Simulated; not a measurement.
# LaCoO3 (Pm-3m): following an unstable mode

Wanted: the energy along a soft mode of LaCoO3 (Pm-3m) and the structure at the end.

Program: an electronic-structure code. Level of theory: DFT PBEsol, scalar-relativistic, plane waves, PAW; PAW set soft_1. Results are calculated unless marked as measured.

### Step 1. The starting structure

It takes space group Pm-3m (No. 221, cubic). The conventional cell has a = 3.763 Å, b = 3.763 Å, c = 3.763 Å, α = 90.00°, β = 90.00°, γ = 90.00°. Nearest to La lie 12 O at 2.66 Å. Nearest to Co lie 6 O at 1.88 Å. Nearest to O lie 2 Co at 1.88 Å and 4 La at 2.66 Å. Farther neighbours and most contacts between anions are not listed.

Structure file:

```cif
data_structure
_symmetry_space_group_name_H-M 'P 1'
_symmetry_Int_Tables_number 1
_cell_length_a 3.7631
_cell_length_b 3.7631
_cell_length_c 3.7631
_cell_angle_alpha 90.000
_cell_angle_beta 90.000
_cell_angle_gamma 90.000
_cell_volume 53.29
loop_
_atom_site_label
_atom_site_type_symbol
_atom_site_fract_x
_atom_site_fract_y
_atom_site_fract_z
_atom_site_occupancy
La1 La 0.00000 0.00000 0.00000 1
Co2 Co 0.50000 0.50000 0.50000 1
O3 O 0.50000 0.50000 0.00000 1
O4 O 0.00000 0.50000 0.50000 1
O5 O 0.50000 0.00000 0.50000 1
```

### Step 2. The dispersion

The cell comes from relaxations at this level that are not shown. Stability and thermal properties need the whole zone. Linear response on a 2×2×2 q mesh gives force constants as far as a supercell of that size would.

Input file input.yaml:

```yaml
crystal:
  lattice:
    - [3.7631097361, 0.0, 0.0]
    - [0.0, 3.7631097361, 0.0]
    - [0.0, 0.0, 3.7631097361]
  atoms:
    - { symbol: La, position: [0.0, 0.0, 0.0] }
    - { symbol: Co, position: [0.5, 0.5, 0.5] }
    - { symbol: O, position: [0.5, 0.5, 0.0] }
    - { symbol: O, position: [0.0, 0.5, 0.5] }
    - { symbol: O, position: [0.5, 0.0, 0.5] }
kpoints:
  mp_grid: { grid: [12, 12, 12] }
hamiltonian:
  xc: pbesol
  pseudopotentials: { kind: paw, paw: { folder: soft_1 }, xc_functional: pbe }
scf:
  occupations: { method: methfessel_paxton, width: 0.2 }
output:
  eigenvalues: true
phonons:
  method: dfpt
  qmesh: [2, 2, 2]
  temperatures: { t_max: 1000, t_step: 50 }
  qpath:
    path:
      - [[0.0, 0.0, 0.0], [0.0, 0.5, 0.0], [0.5, 0.5, 0.0], [0.0, 0.0, 0.0], [0.5, 0.5, 0.5], [0.0, 0.5, 0.0]]
      - [[0.5, 0.5, 0.5], [0.5, 0.5, 0.0]]
    npoints: 10
```

The run is started by

```bash
> dft run input.yaml --threads 4 --pin off --max-ram 10240MiB --backend cpu --events-out ev --progress --plain --runs-dir out
```

Numbers of over 12 decimals in the logs are rounded to 6 here.

The log of the run:

```text
Engine: dft, x86_64-unknown-linux-gnu
Pseudopotentials: kind: paw
Pseudopotential: La, paw, valence charge 11, recommended cutoff 420 eV (normal), soft_1/La.paw
Pseudopotential: Co, paw, valence charge 17, recommended cutoff 420 eV (normal), soft_1/Co.paw
Pseudopotential: O, paw, valence charge 6, recommended cutoff 420 eV (normal), soft_1/O.paw
Functional definition: PBEsol
  exchange = pbesol_x
  correlation = pbesol_c
Crystal: 5 atoms, lattice volume = 53.289 Å³
Basis set: ecut = 420 eV, 1021 PW (Γ), exchange–correlation on 54×54×54 points (8 copies of the dense FFT grid, shifted against one another)
Bands: 28, of which v1, the nominal top of the filled ones, is band 23 counted from 1 (22 counted from 0)
Symmetry: 48 space group operations
k-points: 84 of 1728
Non-local potential: La, projectors of the file, l = 0: 3, l = 1: 2, l = 2: 2, l = 3: 3
Non-local potential: Co, projectors of the file, l = 0: 3, l = 1: 2, l = 2: 3, l = 3: 1
Non-local potential: O, projectors of the file, l = 0: 2, l = 1: 2, l = 2: 1
PAW form: soft (Blöchl's): semilocal exchange-correlation on the pseudo side does not see the compensation charge
PAW frozen core: La, regenerated for the run's functional, and the local potential with it (the file was generated under x = pbe(κ = 0.804, μ = 0.219515), c = pbe(β = 0.066725))
PAW frozen core: Co, regenerated for the run's functional, and the local potential with it (the file was generated under x = pbe(κ = 0.804, μ = 0.219515), c = pbe(β = 0.066725))
PAW frozen core: O, regenerated for the run's functional, and the local potential with it (the file was generated under x = pbe(κ = 0.804, μ = 0.219515), c = pbe(β = 0.066725))
PAW one-centre angular grid: La, 590 points (default); XC on 64 Gauss nodes
PAW one-centre angular grid: Co, 590 points (default); XC on 64 Gauss nodes
PAW one-centre angular grid: O, 110 points (default); XC on 64 Gauss nodes
Initial density: superposition of atomic densities (chi_scale 0.1, normalization cell, long waves kept (reshape's long-wave potential 0.00 eV rms))
Initial wavefunctions: pseudopotential atomic-orbital guess
Functional: x = pbesol(κ = 0.804, μ = 0.123457), c = pbesol(β = 0.046)
SCF iter   1: F=—  HF=-12942.210798 eV  |F-HF|=—  |Δ(HF+E_count)|=         —  Δρ=1.90e-1  dr2=1.41e1  ethr=3.10e-3  ⟨swp⟩=4.2  Hψ=8442  notcnv=0
preconditioner: auto → Kerker (q_TF=auto, 2.662 Å⁻¹)  [metal: Δε(μ)=0.005 eV  Ē_g=9.593 eV  σ=0.200 eV  W_gap=0.02  n_scr=18 (ndim 8)  ℏωp=30.5 eV  f_vac=0.000  D(μ)=5.33/eV (n_scr^D=80)]
SCF iter   2: F=—  HF=-12941.083963 eV  |F-HF|=—  |Δ(HF+E_count)|=    1.13e0  S|Δr|=    0.00e0  Δρ=9.10e-2  dr2=3.36e0  ethr=3.10e-3  ⟨swp⟩=2.2  Hψ=4429  notcnv=0  defer=28
SCF iter   3: F=—  HF=-12940.751218 eV  |F-HF|=—  |Δ(HF+E_count)|=   3.33e-1  S|Δr|=    0.00e0  Δρ=1.91e-2  dr2=2.17e-1  ethr=3.10e-3  ⟨swp⟩=2.3  Hψ=3403  notcnv=0  defer=26
SCF iter   4: F=—  HF=-12940.725481 eV  |F-HF|=—  |Δ(HF+E_count)|=   2.57e-2  S|Δr|=    0.00e0  Δρ=5.42e-3  dr2=2.24e-2  ethr=4.72e-4  ⟨swp⟩=2.0  Hψ=3097  notcnv=0  defer=22
SCF iter   5: F=—  HF=-12940.723338 eV  |F-HF|=—  |Δ(HF+E_count)|=   2.14e-3  S|Δr|=    0.00e0  Δρ=2.75e-3  dr2=1.94e-3  ethr=4.87e-5  ⟨swp⟩=2.7  Hψ=4002  notcnv=0  defer=24
SCF iter   6: F=—  HF=-12940.722666 eV  |F-HF|=—  |Δ(HF+E_count)|=   6.72e-4  S|Δr|=    0.00e0  Δρ=6.34e-4  dr2=2.71e-4  ethr=4.22e-6  ⟨swp⟩=2.0  Hψ=4273  notcnv=0  defer=25
SCF iter   7: F=—  HF=-12940.722630 eV  |F-HF|=—  |Δ(HF+E_count)|=   3.60e-5  S|Δr|=    0.00e0  Δρ=1.82e-4  dr2=3.78e-5  ethr=5.88e-7  ⟨swp⟩=2.0  Hψ=3165  notcnv=0  defer=25
SCF iter   8: F=—  HF=-12940.722626 eV  |F-HF|=—  |Δ(HF+E_count)|=   4.32e-6  S|Δr|=    0.00e0  Δρ=4.74e-5  dr2=1.17e-6  ethr=8.23e-8  ⟨swp⟩=2.1  Hψ=3469  notcnv=0  defer=24
SCF iter   9: F=—  HF=-12940.722625 eV  |F-HF|=—  |Δ(HF+E_count)|=   9.34e-7  S|Δr|=    0.00e0  Δρ=1.07e-5  dr2=3.78e-8  ethr=2.55e-9  ⟨swp⟩=2.0  Hψ=3783  notcnv=0  defer=22
SCF iter  10: F=—  HF=-12940.722625 eV  |F-HF|=—  |Δ(HF+E_count)|=   2.22e-9  S|Δr|=    0.00e0  Δρ=1.65e-6  dr2=1.63e-9  ethr=8.22e-11  ⟨swp⟩=2.1  Hψ=3916  notcnv=0  defer=22
SCF iter  11: F=—  HF=-12940.722625 eV  |F-HF|=—  |Δ(HF+E_count)|=  2.64e-10  S|Δr|=    0.00e0  Δρ=3.96e-7  dr2=6.25e-11  ethr=3.55e-12  ⟨swp⟩=2.0  Hψ=3717  notcnv=0  defer=22
SCF iter  12: F=-12940.722625 eV  HF=-12940.722625 eV  |F-HF|=3.64e-12  |Δ(HF+E_count)|=  9.09e-12  S|Δr|=    0.00e0  Δρ=5.03e-8  dr2=1.25e-12  ethr=1.00e-12  ⟨swp⟩=7.9  Hψ=11698  notcnv=0
the search or the solves at the SCF's close seem to have found levels that the self-consistency loop had missed (the run counts 1). By its estimate they hold under 1e-12 electrons; where the run keeps them, the occupations were computed again with them
SCF 1 converged in 12 iterations: F = -12940.722625 eV  dr2 = 1.25e-12
  greatest PAW one-centre occupation: 1.000 electrons in one spin orbital (limit 2), on the Co atom at site 1 (counted from 0), in its partial waves of l = 1
Initial density: read from a saved state, or passed on in memory by an earlier SCF of this step, an earlier step, the calling program or the single point that the run made first
iter 1 solved again at ethr=4.49e-8 eV; its pass at ethr=3.10e-3 eV (dr2=2.07e-5 eV) is discarded
SCF iter   1: F=—  HF=-12940.722625 eV  |F-HF|=—  |Δ(HF+E_count)|=         —  Δρ=6.22e-7  dr2=1.55e-10  ethr=4.49e-8  ⟨swp⟩=3.4  Hψ=15629  notcnv=0
eigensolver tolerance schedule: the retry pair's looser diagonalisation over-reported the residual by 133585.09 of it (diagonalisation noise at an unbounded share of the residual, at the tolerance the schedule requests for it); recorded, not acted on — ethr = c·dr2/N_el stays at c = 1.0e-1
preconditioner: auto → Kerker (q_TF=auto, 2.662 Å⁻¹)  [metal: Δε(μ)=0.023 eV  Ē_g=10.454 eV  σ=0.200 eV  W_gap=0.10  n_scr=18 (ndim 8)  ℏωp=30.5 eV  f_vac=0.000  D(μ)=4.33/eV (n_scr^D=56)]
SCF iter   2: F=—  HF=-12940.722625 eV  |F-HF|=—  |Δ(HF+E_count)|=   4.33e-7  S|Δr|=    0.00e0  Δρ=3.76e-7  dr2=4.49e-11  ethr=1.00e-12  ⟨swp⟩=3.8  Hψ=6771  notcnv=0
SCF iter   3: F=—  HF=-12940.722625 eV  |F-HF|=—  |Δ(HF+E_count)|=  3.64e-12  S|Δr|=    0.00e0  Δρ=2.16e-7  dr2=1.49e-11  ethr=1.00e-12  ⟨swp⟩=1.0  Hψ=2352  notcnv=0
SCF iter   4: F=-12940.722625 eV  HF=-12940.722625 eV  |F-HF|=1.82e-12  |Δ(HF+E_count)|=  3.64e-12  S|Δr|=    0.00e0  Δρ=8.57e-8  dr2=2.48e-12  ethr=1.00e-12  ⟨swp⟩=2.9  Hψ=5590  notcnv=0
SCF 2 converged in 4 iterations: F = -12940.722625 eV  dr2 = 2.48e-12
phonons: the bands overlap, so this run is a metal and interpolates without the dipole-dipole term. If the crystal is really an insulator or semiconductor, its LO-TO splitting is missing
NSCF: frozen V_eff on 84 k-points
NSCF: frozen V_eff on 343 k-points
DFPT response loops at q = (0, 0, 0) (fractional): preconditioner auto → Kerker (q_TF=auto, 2.662 Å⁻¹) (partly filled bands, converged f_vac=0.000); β = 1.00, the filter's whole step (`scf.mixing.beta` (0.50) is not read by the response loops under this deck's `scf.mixing.preconditioner`; to damp them name `kerker` or `kerker_dos`, under which they read `scf.mixing.beta`, and type it under 1.00, their step now; both keys bind the ground state too); Broyden in place of MSR1
NSCF: frozen V_eff on 686 k-points
DFPT response loops at q = (0, 0, -0.5) (fractional): mixed as the last ones told, above
NSCF: frozen V_eff on 686 k-points
DFPT response loops at q = (0, -0.5, -0.5) (fractional): mixed as the last ones told, above
NSCF: frozen V_eff on 686 k-points
DFPT response loops at q = (-0.5, -0.5, -0.5) (fractional): mixed as the last ones told, above
SCF converged after 12 iterations
Stability not checked: this state was not tested for a lower state beside it, because cold or Methfessel-Paxton smearing, or corrected tetrahedra, fill the levels in a way that the test cannot read (fill_not_monotonic; see scf.lower_state_search)
Free energy (F): -12940.722625 eV
Harris-Foulkes:  -12940.722625 eV  (|F-HF|=3.64e-12)
Internal energy: -12940.732787 eV  (E = F + TS)
E sigma→0 (E₀):  -12940.725165 eV
Entropy (-TS):   0.010162 eV (2.032 meV/atom)
Fermi energy:    14.502668 eV
Step filling:    the computed levels leave a gap of 0.0133 eV = 0.1 smearing widths at the electron count; against every level under it full and every level over it empty, smearing changes F+E_penalty+E_count by +4.749 meV and its σ→0 estimate by +2.209 meV
--- Per-component energies (eV) ---
  E_band       = -219.725408
  E_kinetic    = 984.732343
  E_local      = -4694.203628  (includes V_loc(G=0)·N_el)
  E_nonlocal   = 683.701651
  E_hartree    = 2049.060317
  E_xc         = -447.742642
  E_vxc        = -538.231796  (∫ρ·V_xc dr)
  E_paw        = -7336.536194  (= ΣΔE_a)
  E_vpaw       = -753.846771  (= ΣTr[D̂ρ^β])
  E_aug_tail   = 0.002207  (compensation charges beyond the density's cutoff)
  E_ewald      = -4180.210161
  E_core_change = 0.463320  (= ΣΔE_core)
  E_smearing   = 0.010162  (= −TS)
  E_closure    = -0.000000  (closes the sum)
  Σ components = -12940.722625   (vs F -12940.722625, Δ=0.00e0)
--- Band table (eV; the first three rows and the last of 84) ---
  k-point 0: bands = [... 19 lower, 12.6496, 12.8774, 12.8774, 12.8774, 13.9334, 13.9334, 16.7153, 16.7153, ... 1 higher]
  k-point 1: bands = [... 19 lower, 12.5826, 12.6537, 13.0712, 13.0712, 13.9367, 14.2574, 16.8277, 16.8629, ... 1 higher]
  k-point 2: bands = [... 19 lower, 12.4514, 12.6650, 13.4406, 13.4406, 13.9435, 14.7993, 17.1126, 17.2299, ... 1 higher]
  k-point 83: bands = [... 19 lower, 12.9145, 14.7908, 14.7908, 14.7908, 17.8713, 17.8713, 17.8713, 18.0739, ... 1 higher]
--- Phonons (Γ-DFPT): 4 representative perturbations + reference (Σ response iterations 15) ---
  ASR residual: 3.873e-5 → 0.000e0 eV/Å²; symmetrization residual: 3.700e-6 eV/Å²
  ASR residual per site (eV/Å²): 1.67e-5 3.87e-5 1.58e-5 1.58e-5 1.58e-5
  Γ frequencies (cm⁻¹): 0.00 0.00 0.00 43.33 43.33 43.33 126.31 126.31 126.31 185.12 185.12 185.12 577.49 577.49 577.49
--- Phonons (arbitrary-q DFPT): 4 irreducible q on the 2×2×2 mesh ---
  q = [0.0000, 0.0000, 0.0000] (star 1, of the zone-centre solve; hermiticity 4.39e-7, symmetrization 1.12e-12): -0.00 -0.00 0.00 43.33 43.33 43.33 126.31 126.31 126.31 185.12 185.12 185.12 577.49 577.49 577.49
  q = [0.0000, 0.0000, -0.5000] (star 3, 9 solved perturbations in 2646 linear systems a pass and spin channel, the states on 343 of 1728 k-point pairs; hermiticity 3.27e-7, symmetrization 1.40e-12): 86.43 86.43 131.19 131.19 152.89 152.89 167.49 177.04 214.56 214.56 277.06 353.29 571.60 571.60 656.23
  q = [0.0000, -0.5000, -0.5000] (star 3, 9 solved perturbations in 2646 linear systems a pass and spin channel, the states on 343 of 1728 k-point pairs; hermiticity 3.58e-7, symmetrization 1.07e-13): -196.57 67.46 67.46 80.99 178.68 178.68 201.47 201.47 255.74 329.18 329.18 382.40 563.49 632.09 683.98
  q = [-0.5000, -0.5000, -0.5000] (star 1, 4 solved perturbations in 931 linear systems a pass and spin channel, the states on 343 of 1728 k-point pairs; hermiticity 9.49e-8, symmetrization 1.76e-13): -222.95 -222.95 -222.95 115.31 115.31 115.31 294.02 294.02 294.02 359.27 359.27 359.27 627.26 627.26 710.48
  sum rule: each row above includes the acoustic sum rule's correction from the zone centre's row sums; it moved no ω² by more than (0.52 cm⁻¹)²
  mesh force constants: q→R imaginary residual 1.13e-17; ASR residual 3.873e-5 → 0.000e0 eV/Å²; symmetrization residual 1.421e-14 eV/Å²
  interpolated dispersion: 62 rows × 15 modes
  density of states and harmonic sums: on the 16×16×16 q-mesh, interpolated from the force constants of a 2×2×2 supercell (no non-analytic term)
  largest difference from the sums on the solved wave vectors: F 8.32e-2 eV, S 1.14e-4 and C_V 3.83e-5 eV/K
  zero-point energy: 0.242902 eV/cell   skipped modes (ω ≤ 0): 244, of them read as no rigid motion or as one in doubt: 241 (1.480e0 modes/cell left out, lowest -222.95 cm⁻¹)   left out of the sums: 9.87e-2 of the cell's modes: C_V's classical limit lies that fraction below 3 k_B per atom; for a crystal, a wire or a layer, F and S can be off by more, and a phonons.interpolated_qmesh denser along its periods is the remedy for the sampling
```

The job ended after 9.3 min (4 threads of Intel Xeon Platinum 8259CL at 2.50GHz (Skylake/Cascade Lake), shared host; peak memory 1.9 GiB; 35 min of CPU time).

This run has no spin polarisation, although Co can carry a moment.

Numbers from this step:

- volume per atom: 10.66 Å³
- gap on the k-mesh: 0 eV
- sum-rule residual before enforcement: 3.87e-5 eV/Å²
- lowest frequency on the path: -223.0 cm⁻¹
- point group: m-3m
- highest frequency on the path or at a solved wavevector: 710.5 cm⁻¹
- highest optical mode at the zone centre (no LO-TO term): 577.5 cm⁻¹
- lowest optical zone-centre mode: 43.33 cm⁻¹
- lowest mode on the q mesh (acoustic modes at Γ apart): -222.9 cm⁻¹

Frequencies (cm⁻¹) solved at each irreducible wavevector; negative means imaginary. Frequencies by wavevector, by row:

| q in reciprocal lattice units | star | mode 1 | mode 2 | mode 3 | mode 4 | mode 13 | mode 14 | mode 15 |
| --- | --- | --- | --- | --- | --- | --- | --- | --- |
| 0 0 0 | 1 | 0 | 0 | 0 | 43.3 | 577.5 | 577.5 | 577.5 |
| 0 0 -0.5 | 3 | 86.4 | 86.4 | 131.2 | 131.2 | 571.6 | 571.6 | 656.2 |
| 0 -0.5 -0.5 | 3 | -196.6 | 67.5 | 67.5 | 81 | 563.5 | 632.1 | 684 |
| -0.5 -0.5 -0.5 | 1 | -222.9 | -222.9 | -222.9 | 115.3 | 627.3 | 627.3 | 710.5 |

Interpolated from a 2×2×2 q mesh, rough between the solved points. Phonon branches along the path, in cm⁻¹:

| point | branch 1 | branch 2 | branch 3 | branch 4 | branch 12 | branch 13 | branch 14 | branch 15 |
| --- | --- | --- | --- | --- | --- | --- | --- | --- |
| Γ | 0 | 0 | 0 | 43 | 185 | 578 | 578 | 578 |
| halfway | 70 | 70 | 98 | 98 | 275 | 574 | 574 | 616 |
| X | 86 | 86 | 131 | 131 | 353 | 572 | 572 | 656 |
| halfway | -154 | 84 | 99 | 116 | 357 | 568 | 607 | 664 |
| M | -197 | 68 | 68 | 81 | 382 | 564 | 632 | 684 |
| halfway | -124 | 81 | 110 | 112 | 306 | 571 | 602 | 628 |
| Γ | 0 | 0 | 0 | 43 | 185 | 578 | 578 | 578 |
| halfway | -146 | -50 | -50 | 109 | 301 | 599 | 599 | 640 |
| R | -223 | -223 | -223 | 115 | 359 | 627 | 627 | 710 |
| halfway | -178 | -104 | -84 | 98 | 333 | 597 | 610 | 672 |
| X | 86 | 86 | 131 | 131 | 353 | 572 | 572 | 656 |
| jump to R | -223 | -223 | -223 | 115 | 359 | 627 | 627 | 710 |
| halfway | -210 | -156 | -156 | 102 | 344 | 599 | 630 | 693 |
| M | -197 | 68 | 68 | 81 | 382 | 564 | 632 | 684 |

Symmetry leaves 4 wavevectors to solve. The lowest mode among them, the acoustic zeros apart, lies at q = (-0.5, -0.5, -0.5) and is imaginary, 222.9i cm⁻¹, so the energy falls along it.

### Step 3. The mode frozen in, largest atomic shift 0 Å

The mode followed lies at q = (-0.5, -0.5, -0.5) with frequency 223.0i cm⁻¹ and is 3-fold degenerate, the softest among the wavevectors solved. At small amplitude the distorted cell has space group no. 140 by a symmetry search on the positions. The undistorted cell that holds it gives the zero of energy on the same k mesh.

System of this step: LaCoO3. It takes space group Pm-3m (No. 221, cubic). Conventional cell: a = 3.763 Å, b = 3.763 Å, c = 3.763 Å, α = 90.00°, β = 90.00°, γ = 90.00°. Nearest to La lie 12 O at 2.66 Å. Nearest to Co lie 6 O at 1.88 Å. Nearest to O lie 2 Co at 1.88 Å and 4 La at 2.66 Å. Farther neighbours and most contacts between anions are not listed.

Input file input.yaml:

```yaml
crystal:
  lattice:
    - [3.7631097361, 3.7631097361, 0.0]
    - [3.7631097361, 0.0, 3.7631097361]
    - [3.7631097361, 0.0, -3.7631097361]
  atoms:
    - { symbol: La, position: [0.0, 0.5, 0.5] }
    - { symbol: La, position: [0.0, 0.0, 0.0] }
    - { symbol: Co, position: [0.5, 0.25, 0.75] }
    - { symbol: Co, position: [0.5, 0.75, 0.25] }
    - { symbol: O, position: [0.5, 0.5, 0.5] }
    - { symbol: O, position: [0.5, 0.0, 0.0] }
    - { symbol: O, position: [0.5, 0.0, 0.5] }
    - { symbol: O, position: [0.5, 0.5, 0.0] }
    - { symbol: O, position: [0.0, 0.0, 0.5] }
    - { symbol: O, position: [0.0, 0.5, 0.0] }
kpoints:
  mp_grid: { grid: [10, 10, 10] }
hamiltonian:
  xc: pbesol
  pseudopotentials: { kind: paw, paw: { folder: soft_1 }, xc_functional: pbe }
scf:
  occupations: { method: methfessel_paxton, width: 0.2 }
output:
  forces: true
  stress: true
  eigenvalues: true
```

The log of the run:

```text
[...]
Crystal: 10 atoms, lattice volume = 106.579 Å³
Basis set: ecut = 420 eV, 2085 PW (Γ), exchange–correlation on 72×72×72 points (8 copies of the dense FFT grid, shifted against one another)
Bands: 56, of which v1, the nominal top of the filled ones, is band 46 counted from 1 (45 counted from 0)
Symmetry: 96 space group operations
[...]
k-points: 47 of 1000
[...]
k-point 0: bands = [... 42 lower, 12.9145, 13.9296, 13.9296, 14.7892, 14.7892, 14.7892, 16.7159, 16.7159, ... 6 higher]
  k-point 1: bands = [... 42 lower, 12.9908, 14.1352, 14.1352, 14.7432, 14.7497, 14.7497, 16.8544, 16.8544, ... 6 higher]
  k-point 2: bands = [... 42 lower, 13.1730, 14.5781, 14.5781, 14.6146, 14.6374, 14.6374, 17.1817, 17.1817, ... 6 higher]
  k-point 46: bands = [... 42 lower, 14.2451, 14.2804, 14.3011, 14.3328, 14.5579, 14.7356, 16.6647, 17.2702, ... 6 higher]
[key lines of the parts left out:]
SCF converged after 9 iterations
Free energy (F): -25881.441046 eV
Fermi energy:    14.505004 eV
P = ⅓ Tr σ = -0.0051 GPa (-0.051 kbar)
```

The job ended after 11 s (4 threads; peak memory 0.68 GiB).

Numbers from this step:

* pressure: -0.005130 GPa
* energy from the undistorted cell: 0 meV/atom

The run ends at a pressure of -0.01 GPa.

(Continued in part 2 of 3.)

[Logs are printed without paths, hosts, clocks, repeated set-up lines and the standing remarks that a program may print on its own settings, such as how far it seeks lower states.]

[Hosts, paths, dates, database ids (printed as entryN), source tags and the programs' standing remarks are cut or masked in the printed files.]
